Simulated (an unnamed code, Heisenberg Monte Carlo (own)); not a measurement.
# Ni in Im-3m, not its usual structure: checking a spin model with pencil and paper

The couplings of Ni in Im-3m, not its usual structure come from one DFT run. What ordering temperature do they give in mean field, and can the program's values be reproduced by hand?

Main program and level: unnamed code; PBEsol; plane-wave spin-polarised DFT, collinear, default PAW files, exchange couplings from one run's states.

This is not the structure that Ni takes at ambient pressure and room temperature (fcc); it is a model or a phase of other conditions.

In doubt: couplings from runs with rigid moments are approximate, which bears on exchange couplings and what follows from them.

## (1) Starting point

The structure is cubic, space group Im-3m (No. 229). The conventional cell has a = 2.767 Å, b = 2.767 Å, c = 2.767 Å, α = 90.00°, β = 90.00°, γ = 90.00°. Nearest to Ni lie 8 Ni at 2.40 Å.

Structure file:

```cif
data_structure
_symmetry_space_group_name_H-M 'P 1'
_symmetry_Int_Tables_number 1
_cell_length_a 2.3967
_cell_length_b 2.3967
_cell_length_c 2.3967
_cell_angle_alpha 109.471
_cell_angle_beta 109.471
_cell_angle_gamma 109.471
_cell_volume 10.60
loop_
_atom_site_label
_atom_site_type_symbol
_atom_site_fract_x
_atom_site_fract_y
_atom_site_fract_z
_atom_site_occupancy
Ni1 Ni 0.00000 0.00000 0.00000 1
```

## (2) Given

input.yaml reads:

```yaml
crystal:
  lattice:
    - [-1.38371547, 1.38371547, 1.38371547]
    - [1.38371547, -1.38371547, 1.38371547]
    - [1.38371547, 1.38371547, -1.38371547]
  atoms:
    - { symbol: Ni, position: [0.0, 0.0, 0.0], spin: 0.4 }
magnetization:
  spin_polarized: true
kpoints:
  mp_grid: { grid: [18, 18, 18] }
  band_path:
    path:
      - [0.0, 0.0, 0.0]
      - [0.5, -0.5, 0.5]
      - [0.0, 0.0, 0.5]
      - [0.0, 0.0, 0.0]
      - [0.25, 0.25, 0.25]
      - [0.5, -0.5, 0.5]
      - [0.25, 0.25, 0.25]
    npoints: 11
hamiltonian:
  xc: pbesol
scf:
  occupations: { method: fermi_dirac, width: 0.15 }
  lower_state_search: "off"
output:
  write_bands: true
  eigenstates:
    nscf_kmesh: { grid: [20, 20, 20] }
    top_band: c18
    exchange_couplings: { magnetic: [{ species: Ni }] }
checkpoint:
  read: ground.run
```

Run with:

```console
$ dft run input.yaml --threads 2 --pin off --max-ram 5120MiB --backend cpu --events-out ev --progress --plain --runs-dir out
```

Numbers of over 12 decimals in the logs are rounded to 6 here.

Log:

```text
[...]
k-point 0 ↑: bands = [... 5 lower, 16.1724, 16.1724, 16.1724, 17.5905, 17.5905, 44.9020, 44.9020, 44.9020, ... 1 higher]
  k-point 1 ↑: bands = [... 5 lower, 16.1413, 16.1702, 16.2338, 17.5587, 17.5930, 43.8399, 44.6651, 44.7239, ... 1 higher]
  k-point 2 ↑: bands = [... 5 lower, 16.0524, 16.1564, 16.4131, 17.4806, 17.6009, 41.4743, 43.8423, 44.3003, ... 1 higher]
  k-point 194 ↓: bands = [... 5 lower, 14.3942, 18.8509, 18.8509, 18.8509, 28.3122, 28.3122, 28.3122, 34.3976, ... 1 higher]
[key lines of the parts left out:]
SCF converged after 2 iterations
Magnetization: 0.4291 μB (9.2146 up, 8.7854 down)
Free energy (F): -5804.931991 eV
Fermi energy:    18.494230 eV
```

Elapsed: 3.8 min, on 2 threads of Arm Neoverse V2, shared host; peak memory 0.87 GiB.

This run about the ferromagnetic state, at constrained moments, gave the couplings below. The convention is E = −Σ J_ij e_i·e_j over ordered pairs of unit vectors, so every pair counts twice and J > 0 favours parallel moments. The Ni atoms that carry the moments see the same couplings, so one of them stands for all; s is +1 for neighbours whose moment is parallel in this state and −1 for opposed ones.

```csv
distance (Å),neighbours z,s,J (meV)
2.40,8,+1,2.11
2.77,6,+1,1.16
3.91,12,+1,-0.211
4.59,24,+1,0.232
4.79,8,+1,-0.171
5.53,6,+1,0.0459
6.03,24,+1,0.0461
6.19,24,+1,-0.0378
6.78,24,+1,0.00838
7.19,8,+1,-0.184
7.19,24,+1,0.0129
7.83,12,+1,0.0118
8.19,48,+1,0.00579
8.30,24,+1,-0.00709
8.30,6,+1,-0.0252
```

Shells beyond 8.30 Å are left out: from this cut on the running sum stays, over the next shells, within 2.5 % of the sum out to 9.9 Å, so closeness to the program's value is partly built in; the exercise shows the formula.

## (3) Mean-field temperature

In mean field each spin sees h = 2 J₀ m along its own direction, with J₀ = Σ z s J (the 2 comes from counting each pair twice). For classical unit spins m = coth x − 1/x with x = h/k_BT, which is x/3 for small x, so order sets in at k_BT = 2 J₀/3.

| distance (Å) | z × s × J | term (meV) | running J₀ (meV) | 2 J₀/3k_B (K) |
| --- | --- | --- | --- | --- |
| 2.40 | 8 × (+1) × (2.11) | 16.9 | 16.9 | 131 |
| 2.77 | 6 × (+1) × (1.16) | 6.96 | 23.8 | 184 |
| 3.91 | 12 × (+1) × (-0.211) | -2.53 | 21.3 | 165 |
| 4.59 | 24 × (+1) × (0.232) | 5.57 | 26.9 | 208 |
| 4.79 | 8 × (+1) × (-0.171) | -1.37 | 25.5 | 197 |
| 5.53 | 6 × (+1) × (0.0459) | 0.275 | 25.8 | 199 |
| 6.03 | 24 × (+1) × (0.0461) | 1.11 | 26.9 | 208 |
| 6.19 | 24 × (+1) × (-0.0378) | -0.907 | 26.0 | 201 |
| 6.78 | 24 × (+1) × (0.00838) | 0.201 | 26.2 | 203 |
| 7.19 | 8 × (+1) × (-0.184) | -1.47 | 24.7 | 191 |
| 7.19 | 24 × (+1) × (0.0129) | 0.310 | 25.0 | 194 |
| 7.83 | 12 × (+1) × (0.0118) | 0.142 | 25.2 | 195 |
| 8.19 | 48 × (+1) × (0.00579) | 0.278 | 25.4 | 197 |
| 8.30 | 24 × (+1) × (-0.00709) | -0.170 | 25.3 | 196 |
| 8.30 | 6 × (+1) × (-0.0252) | -0.151 | 25.1 | 194 |

With k_B = 0.08617 meV/K: T = 2 × 25.12 / (3 × 0.08617) = 194 K. The program, summing all shells, gives 191 K.

## (4) Spin waves

A small precession e_i ∝ exp(iq·R_i) about the ferromagnet obeys ħω(q) = (2g/μ)[J(0) − J(q)], without damping, with g = 2, μ = 0.4288 the moment in Bohr magnetons that a rotation carries, and J(q) = Σ J cos(q·R). At the point H, q = (0.500, -0.500, 0.500) in fractions of the reciprocal vectors:

| distance (Å) | z | Σ cos(q·R) | (z − Σ cos) × J (meV) |
| --- | --- | --- | --- |
| 2.40 | 8 | -8.00 | 33.8 |
| 2.77 | 6 | 6.00 | 0 |
| 3.91 | 12 | 12.00 | 0 |
| 4.59 | 24 | -24.00 | 11.1 |
| 4.79 | 8 | 8.00 | 0 |
| 5.53 | 6 | 6.00 | 0 |
| 6.03 | 24 | -24.00 | 2.21 |
| 6.19 | 24 | 24.00 | 0 |
| 6.78 | 24 | 24.00 | 0 |
| 7.19 | 8 | -8.00 | -2.94 |
| 7.19 | 24 | -24.00 | 0.619 |
| 7.83 | 12 | 12.00 | 0 |
| 8.19 | 48 | -48.00 | 0.556 |
| 8.30 | 24 | 24.00 | 0 |
| 8.30 | 6 | 6.00 | 0 |

The sum is 45.3 meV, so ħω = 4 × 45.34 / 0.4288 = 423 meV. The program's branch has 434 meV there.

## (5) Outcome

* J₀ from the table: 25.1 meV
* mean-field temperature by hand: 194 K
* mean-field temperature of the program: 191 K
* magnon at H, by hand and by the program: 423 and 434 meV

What this shows: The table gives J₀ = 25.1 meV and a mean-field temperature of 194 K, 1.9 % from the program's value. Summed by distance, the neighbours at 2.40 Å support the order most, with 16.9 meV. The negative terms, 6 of 15, work against the order and lower J₀ by 6.60 meV together. Fluctuations lower the estimate: 139 K by Tyablikov, 144 K by Monte Carlo (own code), smoothed heat-capacity peak and 160 K by its susceptibility peak, against 191 K in mean field.

What this leaves open: In sibling runs with other settings (the kind of rotation; 1 of 1 at rigid moments) this order has 147 K in mean field. This exercise is set only for crystals whose listed pairs give the program's mean-field value within 4 %, so that agreement is no test of the method. Temperatures are for classical spins of fixed length. Moments collapsed or turned in other starts, so a Heisenberg model is a rough guide here. The cell is a computed entry of a database, at its computed volume; whether it is the phase that this substance takes at low temperature was not checked, so the results belong to this structure alone. The program's own search for lower states was off in the run that this rests on.

[Logs and program files are shortened in this print: banners, set-up blocks, solver, clock and traceback lines can be left out without a mark of their own.]

[Logs are printed without paths, hosts, clocks, repeated set-up lines and the standing remarks that a program may print on its own settings, such as how far it seeks lower states.]

[Hosts, paths, dates, database ids (printed as entryN), source tags and the programs' standing remarks are cut or masked in the printed files.]

[Where a cell is said to come from a database of computed structures, the database is the Materials Project.]
